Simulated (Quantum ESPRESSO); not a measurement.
# LiH (Fm-3m): functionals and potentials for phonons, part 3 of 4

Aim: how far do the phonons of LiH (Fm-3m) hang on the functional and the potentials?

Quantum ESPRESSO 7.5; DFT LDA, scalar-relativistic, plane waves, PseudoDojo norm-conserving pseudopotentials.

So far, mean static dielectric tensor (ions relaxed, fixed cell): step 6 (zone-centre analysis) 14.9.

The database entry behind the starting cell differs from later determinations by our own check (the deuteride, about 0.2 % short), so it need not match the best structure at ambient conditions.

**10. Linear response at Γ, PBE, PseudoDojo NC**

Level of this step: DFT PBE, scalar-relativistic, plane waves, PseudoDojo norm-conserving pseudopotentials (Quantum ESPRESSO).

It starts from a fresh copy of the ground state of step 9.

The input, ph.in:

```
phonons
&inputph
   prefix = 'x'
   outdir = './tmp'
   fildyn = 'g.dyn'
   tr2_ph = 1.0d-18
   epsil = .true.
/
0.000000000000 0.000000000000 0.000000000000
```

Launch:

```bash
> OMP_NUM_THREADS=1 mpirun -n 4 ph.x -nk 4 -in ph.in > ph.out
```

The program printed:

```text
[banners, grids, parts of the stress and lines that vanish by symmetry left out]
[banner, memory and clock lines left out]
Program PHONON v.7.5

[...]
Exchange-correlation= PBE
                           (   1   4   3   4   0   0   0)
[...]
kinetic-energy cut-off    =      74.0000  Ry
     charge density cut-off    =     296.0000  Ry
     convergence threshold     =      1.0E-18
[...]
Exchange-correlation= PBE
                           (   1   4   3   4   0   0   0)
[...]
q = (   0.0000000   0.0000000   0.0000000 )
     49 Sym.Ops. (with q -> -q+G )
     G cutoff =  214.9459  (   9377 G-vectors)     FFT grid: ( 30, 30, 30)
     number of k points=    29
[...]
Mode symmetry, O_h (m-3m)  point group:
[...]
Dielectric constant
[...]
End of electric fields calculation
          Dielectric constant in cartesian axis
          (       4.453329169      -0.000000000       0.000000000 )
[...]
Ey  (        0.00000        1.02355        0.00000 )
      Ez  (        0.00000       -0.00000        1.02355 )
           atom    2  H     Mean Z*:       -1.02753
      Ex  (       -1.02753       -0.00000        0.00000 )
      Ey  (       -0.00000       -1.02753        0.00000 )
      Ez  (        0.00000        0.00000       -1.02753 )
          Effective charges Sum: Mean:       -0.00398
[...]
Effective charges (d Force / dE) in cartesian axis with asr applied:
           atom    1  Li    Mean Z*:        1.02554
[...]
atom    2  H     Mean Z*:       -1.02554
[...]
q = (    0.000000000   0.000000000   0.000000000 )
[...]
freq (    1) =       0.176712 [THz] =       5.894493 [cm-1]
     freq (    2) =       0.176712 [THz] =       5.894493 [cm-1]
     freq (    3) =       0.176712 [THz] =       5.894493 [cm-1]
     freq (    4) =      17.515163 [THz] =     584.242938 [cm-1]
     freq (    5) =      17.515163 [THz] =     584.242938 [cm-1]
     freq (    6) =      17.515163 [THz] =     584.242938 [cm-1]
[...]
Mode symmetry, O_h (m-3m)  point group:
     freq (   1-   3) =          5.9  [cm-1]   --> T_1u G_15  G_4- I
     freq (   4-   6) =        584.2  [cm-1]   --> T_1u G_15  G_4- I
```

Elapsed: 13 s, on 4 MPI ranks of Intel Xeon at 2.70GHz, shared host.

Numbers from this step:

```yaml
miss_of_the_charge_sum_rule: 0.003980 e
largest_acoustic_frequency_at_the_zone_centre_before_the_sum_rule: 5.89 cm⁻¹
highest_optical_zone_centre_mode_no_lo_to_term: 584.2 cm⁻¹
lowest_optical_zone_centre_mode: 584.2 cm⁻¹
mean_high_frequency_dielectric_constant: 4.453
largest_born_charge_in_size_third_of_the_trace: 1.028 e
```

Born charge (rows field, columns displacement), before the sum rule (e), principal values of the symmetric part by kind of site:

```csv
atom,atoms with these values,low,middle,high,mean
Li1,1,1.02,1.02,1.02,1.02
H2,1,-1.03,-1.03,-1.03,-1.03
```

In full for H2:

```
-1.03  0.00  0.00
 0.00 -1.03  0.00
 0.00  0.00 -1.03
```

The acoustic modes at Γ come out as far as 5.9 cm⁻¹ from zero, where they should vanish, a small numerical error; the Born charges miss their sum rule by 0.0040 e, which is good.

**11. Zone-centre analysis, PBE, PseudoDojo NC**

The input, dynmat.in:

```
&input
   fildyn = 'g.dyn'
   asr = 'simple'
   fileig = 'dynmat.eig'
   lperm = .true.
/
```

Launch:

```bash
> dynmat.x -in dynmat.in > dynmat.out
```

The program printed:

```text
[banners, grids, parts of the stress and lines that vanish by symmetry left out]
[banner, memory and clock lines left out]
Program DYNMAT v.7.5

     Reading Dynamical Matrix from file g.dyn
     ...Force constants read
     ...epsilon and Z* read
     A direction for q was not specified:TO-LO splitting will be absent

     Polarizability (A^3 units)
     multiply by 0.464876 for Clausius-Mossotti correction
         4.419899   -0.000000    0.000000
        -0.000000    4.419899    0.000000
[...]
IR activities are in (D/A)^2/amu units

# mode   [cm-1]    [THz]      IR
    1     -0.00   -0.0000    0.0000
    2     -0.00   -0.0000    0.0000
    3      0.00    0.0000    0.0000
    4    584.19   17.5135   27.5682
    5    584.19   17.5135   27.5682
    6    584.19   17.5135   27.5682

Electronic dielectric permittivity tensor (relative, adimensional)
[...]
... with zone-center polar mode contributions
[...]
0.000000   15.165410   -0.000000
         0.000000   -0.000000   15.165410
```

The job ended after 0.71 s (1 thread).

Read from the output:

```
mean static dielectric constant : 15.17
```

Unit eigenvectors of the mass-weighted matrix after the sum rule; no LO-TO term. The modes at Γ (shares of kinetic energy by element, %):

```csv
mode,frequency (cm⁻¹),symmetry,Li %,H %
1,0.0,acoustic,87,13
2,0.0,acoustic,87,13
3,0.0,acoustic,87,13
4,584.2,T1u,13,87
5,584.2,T1u,13,87
6,584.2,T1u,13,87
```

With PBE and PseudoDojo NC the highest optical mode lies at 584 cm⁻¹, -9.6 % from the first level, in a cell 7.7 % larger.

**12. A frozen mode, PBE, PseudoDojo NC**

The atoms are moved along one mode, by 0.015 Å at most in any Cartesian component, and the restoring forces give its frequency without the response code: a check of the response kernel of this functional.

The input, frozen.in:

```
&control
   calculation = 'scf'
   prefix = 'x'
   outdir = './tmp'
   pseudo_dir = './pseudo'
   tprnfor = .true.
/
&system
   ibrav = 0
   nat = 2
   ntyp = 2
   ecutwfc = 74.0
   occupations = 'fixed'
   nbnd = 4
/
&electrons
   conv_thr = 1.0d-11
   mixing_beta = 0.7
   electron_maxstep = 100
/
ATOMIC_SPECIES
 Li      6.9400  Li.upf
 H       1.0080  H.upf
CELL_PARAMETERS angstrom
     0.000000000    2.003478809    2.003478809
     2.003478809    0.000000000    2.003478809
     2.003478809    2.003478809    0.000000000
ATOMIC_POSITIONS crystal
 Li     0.000897161  -0.000897161  -0.000190285
 H      0.493823602   0.506176398   0.501310579
K_POINTS automatic
 8 8 8 0 0 0
```

Launch:

```bash
> OMP_NUM_THREADS=1 mpirun -n 4 pw.x -nk 4 -in frozen.in > frozen.out
```

The program printed:

```text
[banner, memory and clock lines left out]
Program PWSCF v.7.5

     Message from routine setup:
     using ibrav=0 with symmetry is DISCOURAGED, use correct ibrav instead

     G-vector sticks info

     bravais-lattice index     =            0
     lattice parameter (alat)  =       5.3542  a.u.
     unit-cell volume          =     108.5378 (a.u.)^3
     number of atoms/cell      =            2
     number of atomic types    =            2
     number of electrons       =         4.00
     number of Kohn-Sham states=            4
     kinetic-energy cutoff     =      74.0000  Ry
     charge density cutoff     =     296.0000  Ry
     scf convergence threshold =      1.0E-11
     mixing beta               =       0.7000
     number of iterations used =            8  plain     mixing
     Exchange-correlation= PBE
                           (   1   4   3   4   0   0   0)

     celldm(1)=   5.354250  celldm(2)=   0.000000  celldm(3)=   0.000000
     celldm(4)=   0.000000  celldm(5)=   0.000000  celldm(6)=   0.000000

     crystal axes: (cart. coord. in units of alat)
               a(1) = (   0.000000   0.707107   0.707107 )
               a(2) = (   0.707107   0.000000   0.707107 )
               a(3) = (   0.707107   0.707107   0.000000 )

     reciprocal axes: (cart. coord. in units 2 pi/alat)
               b(1) = ( -0.707107  0.707107  0.707107 )
               b(2) = (  0.707107 -0.707107  0.707107 )
               b(3) = (  0.707107  0.707107 -0.707107 )

     PseudoPot. # 1 for Li read from file:
     ./pseudo/Li.upf
     Pseudo is Norm-conserving, Zval =  3.0
     Using radial grid of 1944 points,  4 beta functions with:
                l(1) =   0
                l(2) =   0
                l(3) =   1
                l(4) =   1

     PseudoPot. # 2 for H  read from file:
     ./pseudo/H.upf
     Pseudo is Norm-conserving, Zval =  1.0
     Using radial grid of 1166 points,  3 beta functions with:
                l(1) =   0
                l(2) =   0
                l(3) =   1

     atomic species   valence    mass     pseudopotential
     Li                3.00     6.94000     Li( 1.00)
     H                 1.00     1.00800     H ( 1.00)

      2 Sym. Ops. (no inversion) found

   Cartesian axes

     site n.     atom                  positions (alat units)
         1        Li     tau(   1) = (  -0.0007689   0.0004998  -0.0000000  )
         2        H      tau(   2) = (   0.7124009   0.7036661   0.7071068  )

     number of k points=   150

     Number of k-points >= 100: set verbosity='high' to print them.

     Dense  grid:     9377 G-vectors     FFT dimensions: (  30,  30,  30)

     Initial potential from superposition of free atoms

     starting charge       3.9954, renormalised to       4.0000
     Starting wfcs are    3 randomized atomic wfcs +    1 random wfcs

     per-process dynamical memory:    12.9 Mb

     Self-consistent Calculation

     iteration #  1     ecut=    74.00 Ry     beta= 0.70
     Davidson diagonalization with overlap
     ethr =  1.00E-02,  avg # of iterations =  5.1

     total energy              =     -15.63125892 Ry
     estimated scf accuracy    <       0.05144325 Ry

     iteration #  2     ecut=    74.00 Ry     beta= 0.70
     Davidson diagonalization with overlap
     ethr =  1.29E-03,  avg # of iterations =  1.5

     total energy              =     -15.63590245 Ry
     estimated scf accuracy    <       0.00021717 Ry

     iteration #  3     ecut=    74.00 Ry     beta= 0.70
     Davidson diagonalization with overlap
     ethr =  5.43E-06,  avg # of iterations =  3.5

     total energy              =     -15.63597473 Ry
     estimated scf accuracy    <       0.00001200 Ry

     iteration #  4     ecut=    74.00 Ry     beta= 0.70
     Davidson diagonalization with overlap
     ethr =  3.00E-07,  avg # of iterations =  2.1

     total energy              =     -15.63597726 Ry
     estimated scf accuracy    <       0.00000014 Ry

     iteration #  5     ecut=    74.00 Ry     beta= 0.70
     Davidson diagonalization with overlap
     ethr =  3.55E-09,  avg # of iterations =  2.0

     total energy              =     -15.63597729 Ry
     estimated scf accuracy    <          3.9E-09 Ry

     iteration #  6     ecut=    74.00 Ry     beta= 0.70
     Davidson diagonalization with overlap
     ethr =  9.74E-11,  avg # of iterations =  2.0

     total energy              =     -15.63597729 Ry
     estimated scf accuracy    <          4.3E-11 Ry

     iteration #  7     ecut=    74.00 Ry     beta= 0.70
     Davidson diagonalization with overlap
     ethr =  1.07E-12,  avg # of iterations =  1.8

     End of self-consistent calculation

     Number of k-points >= 100: set verbosity='high' to print the bands.

     highest occupied, lowest unoccupied level (ev):     0.6445    3.6323

!    total energy              =     -15.63597729 Ry
     estimated scf accuracy    <          5.7E-12 Ry

     The total energy is the sum of the following terms:
     one-electron contribution =      -7.84573918 Ry
     hartree contribution      =       3.24775450 Ry
     xc contribution           =      -4.11969615 Ry
     ewald contribution        =      -6.91829646 Ry

     convergence has been achieved in   7 iterations

     Forces acting on atoms (cartesian axes, Ry/au):

     atom    1 type  1   force =     0.00073948   -0.00047959   -0.00000000
     atom    2 type  2   force =    -0.00073948    0.00047959    0.00000000

     Total force =     0.001246     Total SCF correction =     0.000000

     XML data file, charge density, pseudopotentials, collected wavefunctions
```

Wall time 5.1 s (4 MPI ranks); 19 s of CPU time.

This step gave:

```yaml
frequency_from_the_forces: 584.6 cm⁻¹
frequency_from_linear_response: 584.2 cm⁻¹
```

The forces give 584.6 cm⁻¹ against 584.2 cm⁻¹ from linear response after the sum rule.

**13. Modes along a direction of q (0 0 1)**

The input, dynmat.in:

```
&input
   fildyn = 'g.dyn'
   asr = 'simple'
   fileig = 'dynmat.eig'
   q(1) = 0.0
   q(2) = 0.0
   q(3) = 1.0
/
```

Launch:

```bash
> dynmat.x -in dynmat.in > dynmat.out
```

The program printed:

```text
[banner, memory and clock lines left out]
Program DYNMAT v.7.5

     Reading Dynamical Matrix from file g.dyn
     ...Force constants read
     ...epsilon and Z* read

     Polarizability (A^3 units)
     multiply by 0.464876 for Clausius-Mossotti correction
         4.419899   -0.000000    0.000000
        -0.000000    4.419899    0.000000
         0.000000    0.000000    4.419899

     IR activities are in (D/A)^2/amu units

# mode   [cm-1]    [THz]      IR
    1     -0.00   -0.0000    0.0000
    2      0.00    0.0000    0.0000
    3      0.00    0.0000    0.0000
    4    584.19   17.5135   27.5682
    5    584.19   17.5135   27.5682
    6   1078.04   32.3190   27.5682
```

Elapsed: 0.76 s, on 1 thread.

Read from the output:

| Quantity | Value |
| --- | --- |
| highest mode moved by the LO-TO term | 1078 cm⁻¹ |

Zone-centre frequencies as printed; negative means imaginary. Modes:

```csv
mode,frequency (cm⁻¹)
1,0
2,0
3,0
4,584.2
5,584.2
6,1078
```

The field moves one mode, from 584 to 1078 cm⁻¹; the others stay.

**14. Relaxing the cell and atoms, PBEsol, PseudoDojo NC**

The potential files change with the level, under the same file names as before.

This step: DFT PBEsol, scalar-relativistic, plane waves, PseudoDojo norm-conserving pseudopotentials (Quantum ESPRESSO 7.5).

The input, relax.in:

```
&control
   calculation = 'vc-relax'
   prefix = 'x'
   outdir = './tmp'
   pseudo_dir = './pseudo'
   tprnfor = .true.
   tstress = .true.
   forc_conv_thr = 2.0d-05
   etot_conv_thr = 1.0d-07
   nstep = 40
/
&system
   ibrav = 0
   nat = 2
   ntyp = 2
   ecutwfc = 89
   occupations = 'fixed'
   nbnd = 4
/
&electrons
   conv_thr = 1.0d-11
   mixing_beta = 0.7
   electron_maxstep = 100
/
&ions
/
&cell
   press_conv_thr = 0.2
/
ATOMIC_SPECIES
 Li      6.9400  Li.upf
 H       1.0080  H.upf
CELL_PARAMETERS angstrom
     0.000000000    1.954808807    1.954808807
     1.954808807    0.000000000    1.954808807
     1.954808807    1.954808807    0.000000000
ATOMIC_POSITIONS crystal
 Li     0.000000000   0.000000000   0.000000000
 H      0.500000000   0.500000000   0.500000000
K_POINTS automatic
 8 8 8 0 0 0
```

Launch:

```bash
> OMP_NUM_THREADS=1 mpirun -n 4 pw.x -nk 4 -in relax.in > relax.out
```

The program printed:

```text
[banners, grids, parts of the stress and lines that vanish by symmetry left out]
[banner, memory and clock lines left out]
Program PWSCF v.7.5

[...]
kinetic-energy cutoff     =      89.0000  Ry
     charge density cutoff     =     356.0000  Ry
     scf convergence threshold =      1.0E-11
[...]
energy convergence thresh.=      1.0E-07
     force convergence thresh. =      2.0E-05
     press convergence thresh. =      2.0E-01
     Exchange-correlation= PBESOL
                           (   1   4  10   8   0   0   0)
[...]
48 Sym. Ops., with inversion, found
[...]
number of k points=    29
[...]
End of self-consistent calculation
[...]
highest occupied, lowest unoccupied level (ev):     1.1122    3.7978
!    total energy              =     -15.52124046 Ry
[...]
convergence has been achieved in   7 iterations
[...]
kinetic-energy cutoff     =      89.0000  Ry
     charge density cutoff     =     356.0000  Ry
     scf convergence threshold =      1.0E-13
[...]
press convergence thresh. =      2.0E-01
     Exchange-correlation= PBESOL
                           (   1   4  10   8   0   0   0)
[...]
48 Sym. Ops., with inversion, found
[...]
number of k points=    29
[...]
End of self-consistent calculation
[...]
highest occupied, lowest unoccupied level (ev):     0.8154    3.5506
!    total energy              =     -15.52163780 Ry
[...]
convergence has been achieved in   8 iterations
[...]
atom    1 type  1   force =     0.00000000    0.00000000    0.00000000
     atom    2 type  2   force =     0.00000000    0.00000000    0.00000000
     Total force =     0.000000     Total SCF correction =     0.000000
[...]
total   stress  (Ry/bohr**3)                   (kbar)     P=       -0.00
[...]
XML data file, charge density, pseudopotentials, collected wavefunctions
```

It took 7.2 s on 4 MPI ranks; 27 s of CPU time.

Relaxation path:

```csv
step,energy less that of the first step (eV),largest force (eV/Å),pressure (GPa),volume (Å³)
1,0.0000,0.0000,2.18,14.94
2,-0.0020,0.0000,1.70,15.11
3,-0.0037,0.0000,1.19,15.29
4,-0.0051,0.0000,0.46,15.57
5,-0.0054,0.0000,0.02,15.76
6,-0.0054,0.0000,0.00,15.76
7,-0.0054,0.0000,0.00,15.76
```

```csv
"conventional cell, symmetrised",before,after,change
a (Å),3.910,3.980,+1.8 %
b (Å),3.910,3.980,+1.8 %
c (Å),3.910,3.980,+1.8 %
volume (Å³/atom),7.47,7.88,+5.5 %
```

The relaxed structure:

```
CELL_PARAMETERS angstrom
0.00000 1.99003 1.99003
1.99003 0.00000 1.99003
1.99003 1.99003 0.00000
ATOMIC_POSITIONS crystal
Li 0.00000 0.00000 0.00000
H 0.50000 0.50000 0.50000
```

This step gave:

| Quantity | Value |
| --- | --- |
| volume per atom | 7.881 Å³ |
| pressure | 0 GPa |
| gap on the k-mesh | 2.735 eV |

The volume changes by +5.5 % from the cell with which this run began.

**15. Ground state, PBEsol, PseudoDojo NC**

The input, scf.in:

```
&control
   calculation = 'scf'
   prefix = 'x'
   outdir = './tmp'
   pseudo_dir = './pseudo'
   tprnfor = .true.
   tstress = .true.
/
&system
   ibrav = 0
   nat = 2
   ntyp = 2
   ecutwfc = 74.0
   occupations = 'fixed'
   nbnd = 4
/
&electrons
   conv_thr = 1.0d-12
   mixing_beta = 0.7
   electron_maxstep = 100
/
ATOMIC_SPECIES
 Li      6.9400  Li.upf
 H       1.0080  H.upf
CELL_PARAMETERS angstrom
     0.000000000    1.990034575    1.990034575
     1.990034575    0.000000000    1.990034575
     1.990034575    1.990034575    0.000000000
ATOMIC_POSITIONS crystal
 Li     0.000000000   0.000000000   0.000000000
 H      0.500000000   0.500000000   0.500000000
K_POINTS automatic
 8 8 8 0 0 0
```

Launch:

```bash
> OMP_NUM_THREADS=1 mpirun -n 4 pw.x -nk 4 -in scf.in > scf.out
```

The program printed:

```text
[banners, grids, parts of the stress and lines that vanish by symmetry left out]
[banner, memory and clock lines left out]
Program PWSCF v.7.5

[...]
kinetic-energy cutoff     =      74.0000  Ry
     charge density cutoff     =     296.0000  Ry
     scf convergence threshold =      1.0E-12
[...]
Exchange-correlation= PBESOL
                           (   1   4  10   8   0   0   0)
[...]
48 Sym. Ops., with inversion, found
[...]
number of k points=    29
[...]
End of self-consistent calculation
[...]
highest occupied, lowest unoccupied level (ev):     0.8154    3.5507
!    total energy              =     -15.52161371 Ry
[...]
convergence has been achieved in   8 iterations
[...]
atom    1 type  1   force =    -0.00000000    0.00000000   -0.00000000
     atom    2 type  2   force =     0.00000000    0.00000000   -0.00000000
     Total force =     0.000000     Total SCF correction =     0.000000
[...]
total   stress  (Ry/bohr**3)                   (kbar)     P=       -0.44
[...]
XML data file, charge density, pseudopotentials, collected wavefunctions
```

Wall time 2.4 s (4 MPI ranks).

Numbers from this step:

* pressure: -0.04400 GPa

[end of part 3 of 4]

[Host names and launcher messages were left out of these logs when they were recorded.]

[Logs are printed without paths, hosts, clocks, repeated set-up lines and the standing remarks that a program may print on its own settings, such as how far it seeks lower states.]

[Hosts, paths, dates, database ids (printed as entryN), source tags and the programs' standing remarks are cut or masked in the printed files.]
